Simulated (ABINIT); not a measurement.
# Beyond one shot: NaCl (Fm-3m), part 2 of 4

How far does self-consistency move the gap of NaCl (Fm-3m)?

ABINIT 10.8.3; PBE and many-body steps on it, plane waves. Known limits of the many-body steps: not at the basis limit; coarse k mesh.

So far. Step 4 (G0W0): The gap on the mesh goes from 5.15 eV to 7.99 eV, a correction of +2.84 eV. Step 5 (QSGW, cycle 1): Against G0W0 in ABINIT (4×4×4 mesh, 80 bands, screening to 136.1 eV, Godby-Needs plasmon pole), the gap moves by +0.577 eV.

The database entry behind the starting cell differs from later determinations by our own check (an axis about 0.4 % short against later determinations), so it need not match the best structure at ambient conditions.

## (6) Screening, 4×4×4 mesh, 80 bands, screening to 136.1 eV

This step: RPA screening on PBE, plane waves, norm-conserving pseudopotentials.

run.abi

```
acell 3*1.0 Angstrom
rprim 
  0.000000000000 2.810000000000 2.810000000000
  2.810000000000 0.000000000000 2.810000000000
  2.810000000000 2.810000000000 0.000000000000
ntypat 2
znucl 11 17
natom 2
typat 1 2
xred 
  0.000000000000 0.000000000000 0.000000000000
  0.500000000000 0.500000000000 0.500000000000
pp_dirpath "pseudos"
pseudos "Na.upf, Cl.upf"
ecut 38
ngkpt 4 4 4
nshiftk 1
shiftk 0 0 0
kptopt 1
chksymbreak 0
istwfk *1
occopt 1
irdwfk 1
optdriver 3
nband 80
ecuteps 5
inclvkb 2
awtr 1
symchi 1
gwcalctyp 28
mbpt_sciss 3.694 eV
nqptdm 1
qptdm 
  0 0 0
indata_prefix "in"
outdata_prefix "out"
tmpdata_prefix "tmp"
```

Run with:

```sh
> OMP_NUM_THREADS=1 mpirun -n 8 abinit run.abi > log
```

The program printed:

```text
.Version 10.8.3 of ABINIT. v10.8.2 released Aug 2026.

 Symmetries : space group Fm -3 m (#225); Bravais cF (face-center cubic)
[... echo of the input left out ...]
== DATASET  1 ==================================================================
-   mpi_nproc: 8, omp_nthreads: 1 (-1 if OMP is not activated)

--- !DatasetInfo
iteration_state: {dtset: 1, }
dimensions: {natom: 2, nkpt: 8, mband: 80, nsppol: 1, nspinor: 1, nspden: 1, mpw: 3383, }
cutoff_energies: {ecut:  38.0, pawecutdg:  -1.0, }
electrons: {nelect:   1.60000000E+01, charge:   0.00000000E+00, occopt:   1.00000000E+00, tsmear:   1.00000000E-02, }

 SCREENING: Calculation of the susceptibility and dielectric matrices

 Based on a program developped by R.W. Godby, V. Olevano, G. Onida, and L. Reining.
 Incorporated in ABINIT by V. Olevano, G.-M. Rignanese, and M. Torrent.
.Using double precision arithmetic ; gwpc =  8

[... cell and pseudopotentials left out ...]
--------------------------------------------------------------------------------

 ==== K-mesh for the wavefunctions ====
 Number of points in the irreducible wedge :     8
[... list of points left out ...]
 Together with 48 symmetry operations and time-reversal symmetry
 yields    64 points in the full Brillouin Zone.

 ==== Q-mesh for the screening function ====
 Number of points in the irreducible wedge :     8
[... list of points left out ...]
 Together with 48 symmetry operations and time-reversal symmetry
 yields    64 points in the full Brillouin Zone.

 setmesh: FFT mesh size selected  =    30x   30x   30
          total number of points  =        27000

 vcoul_init : cutoff-mode = AUXILIARY_FUNCTION
 q-points for optical limit:   1
     1)      0.000010    0.000020    0.000030

 Dielectric matrix will be calculated only for some
 selected q points provided by the user through the input variables
 nqptdm and qptdm

- screening: taking advantage of time-reversal symmetry
- Maximum band index for partially occupied states nbvw = 8
- Remaining bands to be divided among processors   nbcw = 72
- Number of bands treated by each node ~9

 rdqps: reading QP wavefunctions of the previous step
        looking for file in_QPS
 file not found, 1st iteration initialized with KS eigenelements

 screening : performing a first self-consistency
 update of the energies in W by a scissor operator
 applying a scissor operator of [eV] :   3.694

 Number of electrons calculated from density =   16.0000; Expected =   16.0000
 average of density, n =  0.053429
 r_s =    1.6471
 omega_plasma =   22.2968 [eV]

 calculating chi0 at frequencies [eV] :
  1    0.000000E+00    0.000000E+00
  2    0.000000E+00    2.229681E+01

--------------------------------------------------------------------------------
  q-point number  1        q = ( 0.000000, 0.000000, 0.000000) [r.l.u.]
--------------------------------------------------------------------------------
[... chi0 elements left out ...]
 For q-point:  0.000010 0.000020 0.000030
  dielectric constant =   2.0429
  dielectric constant without local fields =   2.3103

  Average fulfillment of the sum rule on Im[epsilon] for q-point    1 :     61.99  [%]
[... wings left out ...]
== END DATASET(S) ==============================================================
================================================================================

 -outvars: echo values of variables after computation  --------
           etotal      0.0000000000E+00
            nband          80
             nkpt           8
          spgroup         225
 [... the other variables as echoed above ...]

 Calculation completed.
```

Wall time 2.3 s (8 MPI ranks of AMD EPYC 9R45, shared host); peak memory 0.16 GiB.

Numbers from this step:

* ε∞ with local fields, on this mesh, along the program's q direction: 2.043
* the same without local fields: 2.310
* plasma frequency: 22.30 eV
* plane waves in the screening matrix: 169

This screening uses the functional's bands under a rigid shift, the mean opening of the cycle before.

## (7) Screening, 4×4×4 mesh, 80 bands, screening to 136.1 eV

This step: RPA screening on PBE from quasiparticle energies and orbitals, plane waves, norm-conserving pseudopotentials.

run.abi: that of step 6 with these lines changed.

```diff
@@ -29,7 +29,13 @@
 symchi 1
+irdqps 1
 gwcalctyp 28
-mbpt_sciss 3.694 eV
-nqptdm 1
+nqptdm 7
 qptdm 
-  0 0 0
+  0.2500000000 0.0000000000 0.0000000000
+  0.5000000000 0.0000000000 0.0000000000
+  0.2500000000 0.2500000000 0.0000000000
+  0.5000000000 0.2500000000 0.0000000000
+  -0.2500000000 0.2500000000 0.0000000000
+  0.5000000000 0.5000000000 0.0000000000
+  -0.2500000000 0.5000000000 0.2500000000
 indata_prefix "in"
```

mrgscr.stdin

```
2
merged
q0_SCR
out_SCR
1
```

Run with:

```sh
> OMP_NUM_THREADS=1 mpirun -n 8 abinit run.abi > log; mrgscr < mrgscr.stdin
```

The program printed:

```text
.Version 10.8.3 of ABINIT. v10.8.2 released Aug 2026.

 Symmetries : space group Fm -3 m (#225); Bravais cF (face-center cubic)
[... echo of the input left out ...]
== DATASET  1 ==================================================================
-   mpi_nproc: 8, omp_nthreads: 1 (-1 if OMP is not activated)

--- !DatasetInfo
iteration_state: {dtset: 1, }
dimensions: {natom: 2, nkpt: 8, mband: 80, nsppol: 1, nspinor: 1, nspden: 1, mpw: 3383, }
cutoff_energies: {ecut:  38.0, pawecutdg:  -1.0, }
[...]
q-point number  1        q = ( 0.250000, 0.000000, 0.000000) [r.l.u.]
--------------------------------------------------------------------------------
[... chi0 elements left out ...]
  Average fulfillment of the sum rule on Im[epsilon] for q-point    2 :     80.62  [%]

--------------------------------------------------------------------------------
  q-point number  2        q = ( 0.500000, 0.000000, 0.000000) [r.l.u.]
--------------------------------------------------------------------------------
[... chi0 elements left out ...]
  Average fulfillment of the sum rule on Im[epsilon] for q-point    3 :     73.10  [%]

 [... 5 further q-points ...]
```

Elapsed: 4.5 s, on 8 MPI ranks; peak memory 1.2 GiB; 34 s of CPU time.

This step gave:

| Item | Value |
| --- | --- |
| plasma frequency | 22.30 eV |
| plane waves in the screening matrix | 169 |

This screening reads the quasiparticle levels of the cycle before.

## (8) QSGW, cycle 2

The corrected levels of the last cycle go back in.

This step: QSGW on PBE, plane waves, norm-conserving pseudopotentials.

run.abi: that of step 7 with these lines changed.

```diff
@@ -23,12 +23,10 @@
 irdwfk 1
-optdriver 3
+optdriver 4
 nband 80
-ecuteps 5
-inclvkb 2
-awtr 1
-symchi 1
-irdqps 1
 gwcalctyp 28
-nqptdm 7
-qptdm 
+ecutsigx 38
+symsigma 0
+nkptgw 8
+kptgw 
+  0.0000000000 0.0000000000 0.0000000000
   0.2500000000 0.0000000000 0.0000000000
@@ -40,2 +38,16 @@
   -0.2500000000 0.5000000000 0.2500000000
+bdgw 
+  1 30
+  1 30
+  1 30
+  1 30
+  1 30
+  1 30
+  1 30
+  1 30
+ecuteps 5
+irdscr 1
+ppmodel 1
+irdqps 1
+rhoqpmix 0.3
 indata_prefix "in"
```

Run with:

```sh
> OMP_NUM_THREADS=1 mpirun -n 8 abinit run.abi > log
```

The program printed:

```text
.Version 10.8.3 of ABINIT. v10.8.2 released Aug 2026.

 Symmetries : space group Fm -3 m (#225); Bravais cF (face-center cubic)
[... echo of the input left out ...]
== DATASET  1 ==================================================================
-   mpi_nproc: 8, omp_nthreads: 1 (-1 if OMP is not activated)

--- !DatasetInfo
iteration_state: {dtset: 1, }
dimensions: {natom: 2, nkpt: 8, mband: 80, nsppol: 1, nspinor: 1, nspden: 1, mpw: 3383, }
cutoff_energies: {ecut:  38.0, pawecutdg:  -1.0, }
[...]
.  kptgw no:  3; Maximum DeltaE = ( -20.073   0.082) for band index:  1
[...]
.  kptgw no:  7; Maximum DeltaE = ( -20.288   0.112) for band index:  1
.  kptgw no:  8; Maximum DeltaE = ( -20.097   0.092) for band index:  1

== END DATASET(S) ==============================================================
================================================================================

 -outvars: echo values of variables after computation  --------
           etotal      0.0000000000E+00
            nband          80
             nkpt           8
          spgroup         225
 [... the other variables as echoed above ...]

 Calculation completed.
```

Elapsed: 79 s, on 8 MPI ranks; peak memory 4.3 GiB; 10 min of CPU time.

Numbers from this step:

```
quasiparticle gap on the mesh                         : 9.081 eV
gap of the density functional on the mesh             : 5.150 eV
k of the valence top                                  : 0, 0, 0
k of the conduction bottom                            : 0, 0, 0
least direct quasiparticle gap on the computed points : 9.081 eV
```

Against the cycle before, the gap moves by +0.517 eV.

## (9) Screening, 4×4×4 mesh, 80 bands, screening to 136.1 eV

This step: RPA screening on PBE, plane waves, norm-conserving pseudopotentials.

run.abi

```
acell 3*1.0 Angstrom
rprim 
  0.000000000000 2.810000000000 2.810000000000
  2.810000000000 0.000000000000 2.810000000000
  2.810000000000 2.810000000000 0.000000000000
ntypat 2
znucl 11 17
natom 2
typat 1 2
xred 
  0.000000000000 0.000000000000 0.000000000000
  0.500000000000 0.500000000000 0.500000000000
pp_dirpath "pseudos"
pseudos "Na.upf, Cl.upf"
ecut 38
ngkpt 4 4 4
nshiftk 1
shiftk 0 0 0
kptopt 1
chksymbreak 0
istwfk *1
occopt 1
irdwfk 1
optdriver 3
nband 80
ecuteps 5
inclvkb 2
awtr 1
symchi 1
gwcalctyp 28
mbpt_sciss 4.232 eV
nqptdm 1
qptdm 
  0 0 0
indata_prefix "in"
outdata_prefix "out"
tmpdata_prefix "tmp"
```

The program printed:

```text
.Version 10.8.3 of ABINIT. v10.8.2 released Aug 2026.

 Symmetries : space group Fm -3 m (#225); Bravais cF (face-center cubic)
[... echo of the input left out ...]
== DATASET  1 ==================================================================
-   mpi_nproc: 8, omp_nthreads: 1 (-1 if OMP is not activated)

--- !DatasetInfo
iteration_state: {dtset: 1, }
dimensions: {natom: 2, nkpt: 8, mband: 80, nsppol: 1, nspinor: 1, nspden: 1, mpw: 3383, }
cutoff_energies: {ecut:  38.0, pawecutdg:  -1.0, }
[...]
[... chi0 elements left out ...]
 For q-point:  0.000010 0.000020 0.000030
  dielectric constant =   2.0086
  dielectric constant without local fields =   2.2619

  Average fulfillment of the sum rule on Im[epsilon] for q-point    1 :     62.84  [%]
[... wings left out ...]
== END DATASET(S) ==============================================================
================================================================================

 -outvars: echo values of variables after computation  --------
           etotal      0.0000000000E+00
            nband          80
             nkpt           8
          spgroup         225
 [... the other variables as echoed above ...]

 Calculation completed.
```

Wall time 2.3 s (8 MPI ranks); peak memory 0.16 GiB; 17 s of CPU time.

Numbers from this step:

| Item | Value |
| --- | --- |
| ε∞ with local fields, on this mesh, along the program's q direction | 2.009 |
| the same without local fields | 2.262 |
| plasma frequency | 22.30 eV |
| plane waves in the screening matrix | 169 |

This screening uses the functional's bands under a rigid shift, the mean opening of the cycle before.

## (10) Screening, 4×4×4 mesh, 80 bands, screening to 136.1 eV

This step: RPA screening on PBE from quasiparticle energies and orbitals, plane waves, norm-conserving pseudopotentials.

run.abi: that of step 9 with these lines changed.

```diff
@@ -29,7 +29,13 @@
 symchi 1
+irdqps 1
 gwcalctyp 28
-mbpt_sciss 4.232 eV
-nqptdm 1
+nqptdm 7
 qptdm 
-  0 0 0
+  0.2500000000 0.0000000000 0.0000000000
+  0.5000000000 0.0000000000 0.0000000000
+  0.2500000000 0.2500000000 0.0000000000
+  0.5000000000 0.2500000000 0.0000000000
+  -0.2500000000 0.2500000000 0.0000000000
+  0.5000000000 0.5000000000 0.0000000000
+  -0.2500000000 0.5000000000 0.2500000000
 indata_prefix "in"
```

mrgscr.stdin is that of step 7.

Run with:

```sh
> OMP_NUM_THREADS=1 mpirun -n 8 abinit run.abi > log; mrgscr < mrgscr.stdin
```

The program printed:

```text
.Version 10.8.3 of ABINIT. v10.8.2 released Aug 2026.

 Symmetries : space group Fm -3 m (#225); Bravais cF (face-center cubic)
[... echo of the input left out ...]
== DATASET  1 ==================================================================
-   mpi_nproc: 8, omp_nthreads: 1 (-1 if OMP is not activated)

--- !DatasetInfo
iteration_state: {dtset: 1, }
dimensions: {natom: 2, nkpt: 8, mband: 80, nsppol: 1, nspinor: 1, nspden: 1, mpw: 3383, }
cutoff_energies: {ecut:  38.0, pawecutdg:  -1.0, }
[...]
q-point number  1        q = ( 0.250000, 0.000000, 0.000000) [r.l.u.]
--------------------------------------------------------------------------------
[... chi0 elements left out ...]
  Average fulfillment of the sum rule on Im[epsilon] for q-point    2 :     82.33  [%]

--------------------------------------------------------------------------------
  q-point number  2        q = ( 0.500000, 0.000000, 0.000000) [r.l.u.]
--------------------------------------------------------------------------------
[... chi0 elements left out ...]
  Average fulfillment of the sum rule on Im[epsilon] for q-point    3 :     75.11  [%]

 [... 5 further q-points ...]
```

Wall time 4.5 s (8 MPI ranks); peak memory 1.2 GiB; 35 s of CPU time.

This step gave:

```
plasma frequency                    : 22.30 eV
plane waves in the screening matrix : 169
```

This screening reads the quasiparticle levels of the cycle before.

## (11) QSGW, cycle 3

This step: QSGW on PBE, plane waves, norm-conserving pseudopotentials.

run.abi: that of step 10 with these lines changed.

```diff
@@ -23,12 +23,10 @@
 irdwfk 1
-optdriver 3
+optdriver 4
 nband 80
-ecuteps 5
-inclvkb 2
-awtr 1
-symchi 1
-irdqps 1
 gwcalctyp 28
-nqptdm 7
-qptdm 
+ecutsigx 38
+symsigma 0
+nkptgw 8
+kptgw 
+  0.0000000000 0.0000000000 0.0000000000
   0.2500000000 0.0000000000 0.0000000000
@@ -40,2 +38,16 @@
   -0.2500000000 0.5000000000 0.2500000000
+bdgw 
+  1 30
+  1 30
+  1 30
+  1 30
+  1 30
+  1 30
+  1 30
+  1 30
+ecuteps 5
+irdscr 1
+ppmodel 1
+irdqps 1
+rhoqpmix 0.3
 indata_prefix "in"
```

Run with:

```sh
> OMP_NUM_THREADS=1 mpirun -n 8 abinit run.abi > log
```

The program printed:

```text
.Version 10.8.3 of ABINIT. v10.8.2 released Aug 2026.

 Symmetries : space group Fm -3 m (#225); Bravais cF (face-center cubic)
[... echo of the input left out ...]
== DATASET  1 ==================================================================
-   mpi_nproc: 8, omp_nthreads: 1 (-1 if OMP is not activated)

--- !DatasetInfo
iteration_state: {dtset: 1, }
dimensions: {natom: 2, nkpt: 8, mband: 80, nsppol: 1, nspinor: 1, nspden: 1, mpw: 3383, }
cutoff_energies: {ecut:  38.0, pawecutdg:  -1.0, }
[...]
.  kptgw no:  3; Maximum DeltaE = (  12.743   3.887) for band index:  1
[...]
.  kptgw no:  7; Maximum DeltaE = (  10.237   1.940) for band index:  1
.  kptgw no:  8; Maximum DeltaE = (  12.847   3.842) for band index:  1

== END DATASET(S) ==============================================================
================================================================================

 -outvars: echo values of variables after computation  --------
           etotal      0.0000000000E+00
            nband          80
             nkpt           8
          spgroup         225
 [... the other variables as echoed above ...]

 Calculation completed.
```

The job ended after 80 s (8 MPI ranks; peak memory 4.3 GiB; 11 min of CPU time).

This step gave:

```yaml
quasiparticle_gap_on_the_mesh: 9.346 eV
gap_of_the_density_functional_on_the_mesh: 5.150 eV
k_of_the_valence_top: 0, 0, 0
k_of_the_conduction_bottom: 0, 0, 0
least_direct_quasiparticle_gap_on_the_computed_points: 9.346 eV
```

Against the cycle before, the gap moves by +0.265 eV.

## (12) Screening, 4×4×4 mesh, 80 bands, screening to 136.1 eV

This step: RPA screening on PBE, plane waves, norm-conserving pseudopotentials.

run.abi

```
acell 3*1.0 Angstrom
rprim 
  0.000000000000 2.810000000000 2.810000000000
  2.810000000000 0.000000000000 2.810000000000
  2.810000000000 2.810000000000 0.000000000000
ntypat 2
znucl 11 17
natom 2
typat 1 2
xred 
  0.000000000000 0.000000000000 0.000000000000
  0.500000000000 0.500000000000 0.500000000000
pp_dirpath "pseudos"
pseudos "Na.upf, Cl.upf"
ecut 38
ngkpt 4 4 4
nshiftk 1
shiftk 0 0 0
kptopt 1
chksymbreak 0
istwfk *1
occopt 1
irdwfk 1
optdriver 3
nband 80
ecuteps 5
inclvkb 2
awtr 1
symchi 1
gwcalctyp 28
mbpt_sciss 4.463 eV
nqptdm 1
qptdm 
  0 0 0
indata_prefix "in"
outdata_prefix "out"
tmpdata_prefix "tmp"
```

The program printed:

```text
.Version 10.8.3 of ABINIT. v10.8.2 released Aug 2026.

 Symmetries : space group Fm -3 m (#225); Bravais cF (face-center cubic)
[... echo of the input left out ...]
== DATASET  1 ==================================================================
-   mpi_nproc: 8, omp_nthreads: 1 (-1 if OMP is not activated)

--- !DatasetInfo
iteration_state: {dtset: 1, }
dimensions: {natom: 2, nkpt: 8, mband: 80, nsppol: 1, nspinor: 1, nspden: 1, mpw: 3383, }
cutoff_energies: {ecut:  38.0, pawecutdg:  -1.0, }
[...]
[... chi0 elements left out ...]
 For q-point:  0.000010 0.000020 0.000030
  dielectric constant =   1.9947
  dielectric constant without local fields =   2.2422

  Average fulfillment of the sum rule on Im[epsilon] for q-point    1 :     63.21  [%]
[... wings left out ...]
== END DATASET(S) ==============================================================
================================================================================

 -outvars: echo values of variables after computation  --------
           etotal      0.0000000000E+00
            nband          80
             nkpt           8
          spgroup         225
 [... the other variables as echoed above ...]

 Calculation completed.
```

It took 2.3 s on 8 MPI ranks; peak memory 0.16 GiB; 17 s of CPU time.

This step gave:

```
ε∞ with local fields, on this mesh, along the program's q direction : 1.995
the same without local fields                                       : 2.242
plasma frequency                                                    : 22.30 eV
plane waves in the screening matrix                                 : 169
```

This screening uses the functional's bands under a rigid shift, the mean opening of the cycle before.

## (13) Screening, 4×4×4 mesh, 80 bands, screening to 136.1 eV

This step: RPA screening on PBE from quasiparticle energies and orbitals, plane waves, norm-conserving pseudopotentials.

run.abi: that of step 12 with these lines changed.

```diff
@@ -29,7 +29,13 @@
 symchi 1
+irdqps 1
 gwcalctyp 28
-mbpt_sciss 4.463 eV
-nqptdm 1
+nqptdm 7
 qptdm 
-  0 0 0
+  0.2500000000 0.0000000000 0.0000000000
+  0.5000000000 0.0000000000 0.0000000000
+  0.2500000000 0.2500000000 0.0000000000
+  0.5000000000 0.2500000000 0.0000000000
+  -0.2500000000 0.2500000000 0.0000000000
+  0.5000000000 0.5000000000 0.0000000000
+  -0.2500000000 0.5000000000 0.2500000000
 indata_prefix "in"
```

mrgscr.stdin is that of step 10.

Run with:

```sh
> OMP_NUM_THREADS=1 mpirun -n 8 abinit run.abi > log; mrgscr < mrgscr.stdin
```

The program printed:

```text
.Version 10.8.3 of ABINIT. v10.8.2 released Aug 2026.

 Symmetries : space group Fm -3 m (#225); Bravais cF (face-center cubic)
[... echo of the input left out ...]
== DATASET  1 ==================================================================
-   mpi_nproc: 8, omp_nthreads: 1 (-1 if OMP is not activated)

--- !DatasetInfo
iteration_state: {dtset: 1, }
dimensions: {natom: 2, nkpt: 8, mband: 80, nsppol: 1, nspinor: 1, nspden: 1, mpw: 3383, }
cutoff_energies: {ecut:  38.0, pawecutdg:  -1.0, }
[...]
q-point number  1        q = ( 0.250000, 0.000000, 0.000000) [r.l.u.]
--------------------------------------------------------------------------------
[... chi0 elements left out ...]
  Average fulfillment of the sum rule on Im[epsilon] for q-point    2 :     82.22  [%]

--------------------------------------------------------------------------------
  q-point number  2        q = ( 0.500000, 0.000000, 0.000000) [r.l.u.]
--------------------------------------------------------------------------------
[... chi0 elements left out ...]
  Average fulfillment of the sum rule on Im[epsilon] for q-point    3 :     74.89  [%]

 [... 5 further q-points ...]
```

Wall time 4.5 s (8 MPI ranks); peak memory 1.2 GiB.

This step gave:

```yaml
plasma_frequency: 22.30 eV
plane_waves_in_the_screening_matrix: 169
```

This screening reads the quasiparticle levels of the cycle before.

[end of part 2 of 4]

[Paths, hosts, dates, memory and timing lines, banners, echoed tables and standing remarks are left out of the program output.]

[Logs are printed without paths, hosts, clocks, repeated set-up lines and the standing remarks that a program may print on its own settings, such as how far it seeks lower states.]

[Runs of the session that timed out or met a known fault of the program may be left out.]

[Hosts, paths, dates, database ids (printed as entryN), source tags and the programs' standing remarks are cut or masked in the printed files.]

[G0W0 gaps are taken among the corrected bands and points alone; a level outside them can change the order at an edge.]

[Where the unnamed code stands beside ABINIT at settings called matched, ABINIT's density can come from a denser mesh and the files from another edition; pairs whose starting gaps differed by over 0.03 eV were left out, so agreement reads better than it is.]
